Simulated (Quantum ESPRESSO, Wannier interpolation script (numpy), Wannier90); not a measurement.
# Fe4N: cost and accuracy of the Hall conductivities, part 2 of 4

Cheaper and tighter settings are run for Fe4N. Which results move, and what do they cost?

Quantum ESPRESSO and Wannier90; PBE, plane waves, spinors with spin–orbit coupling; Wannier interpolation.

So far. Step 2 (SCF on spinors, Quantum ESPRESSO): The run ends ferromagnetic, in the typed pattern.

**6. Sums over the zone**

Level of this step: Wannier interpolation of PBE plane-wave DFT on spinors with spin-orbit coupling, PseudoDojo norm-conserving fully relativistic potentials; rigid bands, intrinsic parts; majority spin along the axis (Wannier interpolation script (numpy)).

The Berry curvature peaks sharply where spin–orbit coupling splits states near the Fermi energy, so the sum is repeated on finer meshes, and a temperature smooths the occupation step.

A script takes Wannier90's subspace and gauge as they are, with no iterations of its own, and reads the exact spin matrices. Pairs of states closer than 0.02 eV are damped in the spin and orbital sums (the key broadening serves the optics alone). Meshes are rounded to multiples of the Wannier mesh, and the results are averaged over the point group, which imposes its zeros and equalities. Vectors are given as (σ_yz, σ_zx, σ_xy). The axis is that of the majority spin, which the programs print as a positive magnetization (up less down electrons); the magnetic moment of electrons points against their spin, so papers that count along it give the other sign.

Contents of berry.in:

```
seed = w
model = wannier90
reduce_mesh = true
fermi_energy = 19.13625
temperature = 300
threads = 4
electrons = 37
moments = 0.000 0.000 1.894  -0.000 0.000 1.894  0.000 -0.000 1.894  -0.000 -0.000 2.673  -0.000 0.000 0.035
meshes = 18 18 18  39 39 39  57 57 57
outer_window = 0.51 71.97
frozen_window = 0.51 21.14
broadening = 0.2
plane = -0.5 -0.5 -0.0  1 0 0  0 1 0
plane_points = 61
node_window = 0.2
node_mesh = 10
```

Run with:

```
$ python berry.py berry.in
```

Log:

```text
Wannier interpolation of Berry-phase quantities

 bands 162, functions 80, k-points 27 (3 3 3), neighbours 6
 states in the outer window: 156 to 161; frozen: 45 to 47
 subspace: Omega_I = 39.3992 A^2 [...]; least singular value of the projections 2.39e-01; [...]; share on the trial orbitals 0.9890
 total spread 50.0724 A^2
   n      centre (A)                     spread (A^2)
   1    0.0062    2.4245    1.8402     0.7323
   2   -0.0083    1.8493    2.4483     0.7396
   3    0.0239    1.8397    1.2488     0.7321
   4   -0.0050    1.8240    1.2255     0.7395
   5   -0.4905    1.8378    1.8154     0.7435
   6    0.4972    1.8353    1.8384     0.7613
[...]
sums are averaged over 16 operations of the point group (8 with time reversal)
 Fermi level of the model for 37 electrons at 300 K: 19.1291 eV (-7 meV from the typed one)
 model ready after 20 s

 anomalous Hall conductivity at the Fermi level (S/cm)
   mesh            T = 0: yz          zx          xy    |  T: yz          zx          xy       seconds   points summed
   18   18   18          0.0         0.0     -1892.1  |         0.0         0.0     -1358.5      31.4      5832
   39   39   39          0.0         0.0     -1447.8  |         0.0         0.0     -1429.8      28.5      5292
   57   57   57          0.0         0.0     -1353.6  |         0.0         0.0     -1379.4      79.4     14850
 mesh 18 18 18: spin Hall z:xy x:yz y:zx      57.0    -159.2    -117.6; orbital    2013.2    1972.1    2023.1; Nernst   0.000   0.000  -0.706
 mesh 39 39 39: spin Hall z:xy x:yz y:zx      23.3    -137.0    -136.8; orbital    1999.4    2015.9    2021.2; Nernst   0.000   0.000   4.072
 mesh 57 57 57: spin Hall z:xy x:yz y:zx      37.6    -120.6    -129.1; orbital    2003.5    2025.8    2049.3; Nernst   0.000   0.000   2.392
 largest part removed by the averaging on the shifted mesh 18 18 18 (noise of model and mesh): ahc 3, shc 77, ohc 73

 at the Fermi level, T = 300 K: states below 37.000, density of states 7.184 /eV a cell
 anomalous Nernst conductivity yz zx xy (A/(m K)):     0.000     0.000     2.392
 plasma energies xx yy zz (eV):    4.334    4.334    4.334
 spin moment of the model (muB):    0.000    0.000    9.021
 orbital moment about the atoms (muB):   0.0000   0.0000   0.2822
 spin Hall conductivity ((hbar/e) S/cm); rows current, columns field
   x         0.0        0.0        0.0
             0.0        0.0     -120.6
             0.0      129.1        0.0
   y         0.0        0.0      120.6
             0.0        0.0        0.0
          -129.1        0.0        0.0
   z         0.0       37.6        0.0
           -37.6        0.0        0.0
             0.0        0.0        0.0
 orbital (atom-centred) Hall conductivity ((hbar/e) S/cm); rows current, columns field
   x         0.0        0.0        0.0
             0.0        0.0     2025.8
             0.0    -2049.3        0.0
   y         0.0        0.0    -2025.8
             0.0        0.0        0.0
          2049.3        0.0        0.0
   z         0.0     2003.5        0.0
         -2003.5        0.0        0.0
             0.0        0.0        0.0
[...]
curvature map on 61 x 61 points: largest |Omega| x y z (A^2)    51231.9    56518.7     1442.5

 touching points of neighbouring bands within 0.2 eV: 40 found (30 s; the search isn't exhaustive)
    k (fractional)              lower band  E-EF (eV)  Chern number
  -0.0302  -0.0292   0.0380       38       0.140 line or unresolved
   0.3147  -0.1850  -0.1817       37       0.055 line or unresolved
   0.2175   0.2562   0.2070       36       0.043 line or unresolved
   0.2108  -0.4858   0.2126       37       0.084 line or unresolved
  -0.1827  -0.0003  -0.2872       37      -0.178       -1
  -0.0002  -0.2956  -0.3669       36      -0.091 line or unresolved
  -0.1469   0.3086  -0.2366       37       0.057 line or unresolved
   0.2143  -0.2637  -0.2046       36       0.042 line or unresolved
  -0.0421  -0.0437   0.1979       38       0.147 line or unresolved
  -0.4015  -0.3923   0.0024       37       0.113 line or unresolved
  -0.1826   0.3366   0.1759       37       0.066 line or unresolved
   0.3239  -0.2524  -0.0180       38      -0.014 line or unresolved
   0.2869   0.0000   0.3275       38       0.029 line or unresolved
   0.0014   0.2868   0.3269       38       0.028 line or unresolved
   0.3242  -0.1850  -0.2317       37       0.079 line or unresolved
  -0.2182  -0.0002  -0.2304       37      -0.143 line or unresolved
  -0.0021  -0.2113  -0.2396       37      -0.149 line or unresolved
  -0.2857   0.1947  -0.1916       36       0.041 line or unresolved
  -0.1624  -0.3148   0.0809       37      -0.032 line or unresolved
  -0.3105  -0.3115  -0.0346       36      -0.054 line or unresolved
   0.1292   0.0546   0.1240       38       0.157 line or unresolved
  -0.2276  -0.2462  -0.2189       36       0.046 line or unresolved
   0.3060   0.1625   0.0876       37      -0.035 line or unresolved
   0.0001  -0.1853  -0.2834       37      -0.179 line or unresolved
   0.1296  -0.0280  -0.1278       38       0.157 line or unresolved
   0.3095  -0.1792   0.1951       37       0.052 line or unresolved
   0.4986   0.2145   0.2112       37       0.084 line or unresolved
  -0.2777  -0.1852  -0.0002       37      -0.185 line or unresolved
   0.3939   0.2132  -0.3661       38       0.129 line or unresolved
  -0.4798  -0.0001  -0.2569       36      -0.079 line or unresolved
   0.3977  -0.2164  -0.3616       38       0.118 line or unresolved
   0.1618   0.3125  -0.2336       37       0.066 line or unresolved
   0.0000   0.1851   0.2836       37      -0.180 line or unresolved
   0.2396  -0.2154   0.2232       36       0.042 line or unresolved
   0.1879   0.1705   0.1816       37       0.031 line or unresolved
  -0.0535   0.0621  -0.1831       38       0.150 line or unresolved
  -0.3730   0.2041  -0.3659       38       0.161 line or unresolved
   0.3257   0.1857   0.2324       37       0.080 line or unresolved
  -0.2262   0.2479   0.2183       36       0.045 line or unresolved
   0.3413   0.1724  -0.1778       37       0.070 line or unresolved

 done after 219 s
```

Run time: 3.7 min. Hardware: 4 threads of Arm Neoverse V2, shared host; peak memory 0.94 GiB; 11 min of CPU time.

The model follows the run's bands within 1.5 eV of the Fermi energy to 24 meV r.m.s. and 351 meV at worst, inside the 50 and 400 meV that were set as limits.

On the meshes from coarse to fine the Hall conductivity along the spin axis at 300 K reads -1359, -1430 and -1379 S/cm. The last step changes it by about 4 %.

On the meshes from coarse to fine the spin Hall component z:xy at 300 K reads 57, 23 and 38 (hbar/e) S/cm. The last step changes it by about 38 %, so the sum is not converged.

T = 300 K, mesh [57, 57, 57]. Table of anomalous Hall conductivity, xy by shift of the Fermi energy, zero at the neutral filling:

```
shift of the Fermi energy (eV)  anomalous Hall conductivity, xy (S/cm)
                         -1.50                                    -626
                         -1.40                                    -991
                         -1.35                                    -781
                         -1.25                                    -213
                         -1.20                                    -119
                         -1.10                                    -270
                         -1.00                                    -233
                         -0.95                                    -477
                         -0.85                                    -598
                         -0.75                                    -886
                         -0.70                                    -866
                         -0.60                                    -368
                         -0.55                                    -248
                         -0.45                                    -269
                         -0.35                                    -258
                         -0.30                                    -264
                         -0.20                                   -1156
                         -0.10                                   -1266
                         -0.05                                   -1256
                          0.00                                   -1379
                          0.05                                   -1561
                          0.10                                   -1388
                          0.20                                    -792
                          0.30                                    -771
                          0.35                                    -554
                          0.45                                    -622
                          0.55                                    -885
                          0.60                                   -1130
                          0.70                                   -1148
                          0.75                                    -748
                          0.85                                    -747
                          0.95                                    -330
                          1.00                                    -199
                          1.10                                    -157
                          1.20                                    -483
                          1.25                                    -729
                          1.35                                    -789
                          1.40                                    -436
                          1.50                                    55.6
```

T = 300 K, mesh [57, 57, 57]. The spin Hall conductivity, z:xy by shift of the Fermi energy, zero at the neutral filling:

| shift of the Fermi energy (eV) | spin Hall conductivity, z:xy ((hbar/e) S/cm) |
| --- | --- |
| -1.50 | -222 |
| -1.40 | -329 |
| -1.35 | -309 |
| -1.25 | -117 |
| -1.20 | -48.5 |
| -1.10 | 129 |
| -1.00 | 195 |
| -0.95 | 374 |
| -0.85 | 319 |
| -0.75 | 59.9 |
| -0.70 | 25.9 |
| -0.60 | -76 |
| -0.55 | -91.8 |
| -0.45 | -34.4 |
| -0.35 | -29.4 |
| -0.30 | -99.7 |
| -0.20 | -239 |
| -0.10 | -165 |
| -0.05 | -47.7 |
| 0.00 | 37.6 |
| 0.05 | 69.1 |
| 0.10 | 17.3 |
| 0.20 | -142 |
| 0.30 | -241 |
| 0.35 | -179 |
| 0.45 | -107 |
| 0.55 | -103 |
| 0.60 | -79.3 |
| 0.70 | -11.8 |
| 0.75 | -140 |
| 0.85 | -274 |
| 0.95 | -136 |
| 1.00 | -76.8 |
| 1.10 | 22.6 |
| 1.20 | -85.5 |
| 1.25 | -173 |
| 1.35 | -173 |
| 1.40 | -44.7 |
| 1.50 | 166 |

**7. Self-consistent run, Quantum ESPRESSO**

The chain is run anew with the cutoff, the self-consistent mesh, the Wannier mesh and the top of the frozen window raised together, so their effects aren't told apart.

Starting order: parallel moments, majority spin along (0.00, 0.00, 1.00).

Contents of scf.in:

```
&control
  calculation = 'scf', prefix = 'w', outdir = './tmp', pseudo_dir = './pseudo'
/
&system
  ibrav = 0, nat = 5, ntyp = 2
  ecutwfc = 77
  occupations = 'smearing', smearing = 'fd', degauss = 0.003675
  nbnd = 115
  noncolin = .true., lspinorb = .true.
  starting_magnetization(1) = 0.262, angle1(1) = 0.0000, angle2(1) = 0.0000
/
&electrons
  conv_thr = 1e-09, mixing_beta = 0.4, mixing_mode = 'plain', electron_maxstep = 100
/
CELL_PARAMETERS angstrom
 3.67367300 0.00000000 0.00000000
 0.00000000 3.67367300 0.00000000
 0.00000000 0.00000000 3.67367300
ATOMIC_SPECIES
 Fe 1.0 Fe.upf
 N 1.0 N.upf
ATOMIC_POSITIONS crystal
 Fe 0.00000000 0.50000000 0.50000000
 Fe 0.50000000 0.50000000 0.00000000
 Fe 0.50000000 0.00000000 0.50000000
 Fe 0.00000000 0.00000000 0.00000000
 N 0.50000000 0.50000000 0.50000000
K_POINTS automatic
 6 6 6 0 0 0
```

Run with:

```
$ OMP_NUM_THREADS=1 mpirun -n 4 pw.x -nk 4 -in scf.in > scf.out
```

Log:

```text
[excerpt: banner, timings and solver notes left out]
[banner, memory and clock lines left out]
     bravais-lattice index     =            0
     lattice parameter (alat)  =       6.9422  a.u.
     unit-cell volume          =     334.5785 (a.u.)^3
     number of atoms/cell      =            5
     number of atomic types    =            2
     number of electrons       =        69.00
[...]
xc contribution           =    -148.76159447 Ry
     ewald contribution        =    -711.61345931 Ry
     total magnetization       =    -0.00     0.00     9.30 Bohr mag/cell
     absolute magnetization    =     9.68 Bohr mag/cell
     convergence has been achieved in  18 iterations
     XML data file, charge density, pseudopotentials, collected wavefunctions
                                        0.00s GPU  (     595 calls)
                                        0.00s GPU  (     595 calls)
[key lines of the parts left out:]
!    total energy              =   -1023.31088673 Ry
the Fermi energy is    19.1060 ev
```

Elapsed: 4.2 min, on 4 MPI ranks.

This step gave:

- Fermi energy: 19.11 eV
- magnetization: 0, 0, 9.3 μB
- absolute magnetization: 9.68 μB

The run ends ferromagnetic, in the typed pattern.

Against the run before, the free energy moves by -311 meV an atom.

**8. Wannier90**

Wannier90 is run for this member, with up to 200 localisation steps.

Contents of w.win:

```
num_wann = 80
num_bands = 162
exclude_bands = 1-32
dis_win_max = 71.98
dis_froz_max = 22.11
dis_num_iter = 200
dis_conv_tol = 1e-7
dis_mix_ratio = 0.8
num_iter = 200
conv_tol = 1e-6
conv_window = 4
num_print_cycles = 50
guiding_centres = true
spinors = true
spn_formatted = true
write_u_matrices = true
begin projections
f=0.000000,0.500000,0.500000:s;p;d
f=0.500000,0.500000,0.000000:s;p;d
f=0.500000,0.000000,0.500000:s;p;d
f=0.000000,0.000000,0.000000:s;p;d
f=0.500000,0.500000,0.500000:s;p
end projections
begin unit_cell_cart
ang
 3.67367300 0.00000000 0.00000000
 0.00000000 3.67367300 0.00000000
 0.00000000 0.00000000 3.67367300
end unit_cell_cart
begin atoms_frac
Fe 0.00000000 0.50000000 0.50000000
Fe 0.50000000 0.50000000 0.00000000
Fe 0.50000000 0.00000000 0.50000000
Fe 0.00000000 0.00000000 0.00000000
N 0.50000000 0.50000000 0.50000000
end atoms_frac
mp_grid = 4 4 4
begin kpoints
 0.0000000000 0.0000000000 0.0000000000
 0.0000000000 0.0000000000 0.2500000000
 0.0000000000 0.0000000000 0.5000000000
 ... (the rest of the uniform mesh)
end kpoints
```

Run with:

```
$ OMP_NUM_THREADS=1 mpirun -n 4 wannier90.x w > wannier90.out
```

Log:

```text
[excerpt: banners, tables of k-points and intermediate centres left out]
                                    SYSTEM
                                    ------
                              Lattice Vectors (Ang)
                    a_1     3.673673   0.000000   0.000000
                    a_2     0.000000   3.673673   0.000000
                    a_3     0.000000   0.000000   3.673673
                   Unit Cell Volume:      49.57943  (Ang^3)
                        Reciprocal-Space Vectors (Ang^-1)
                    b_1     1.710328   0.000000   0.000000
[...]
 All done: wannier90 exiting
```

This step gave:

| Property | Result |
| --- | --- |
| gauge-invariant spread | 41.09 Å² |
| diagonal spread | 0.002043 Å² |
| off-diagonal spread | 12.23 Å² |
| total spread | 53.33 Å² |

Interpolated by postw90 (geninterp) along a path through the zone, the model misses the run's bands near the Fermi energy by 6.9 meV r.m.s. (88 meV at most).

[end of part 2 of 4]

[Logs and program files are shortened in this print: banners, set-up blocks, solver, clock and traceback lines can be left out without a mark of their own.]

[Logs are printed without paths, hosts, clocks, repeated set-up lines and the standing remarks that a program may print on its own settings, such as how far it seeks lower states.]

[Hosts, paths, dates, database ids (printed as entryN), source tags and the programs' standing remarks are cut or masked in the printed files.]

[Where a cell is said to come from a database of computed structures, the database is the Materials Project.]

[Lattice constants of own cells that a recipe calls measured were typed without a cited source.]

[This study's Quantum ESPRESSO runs used version 7.5.]
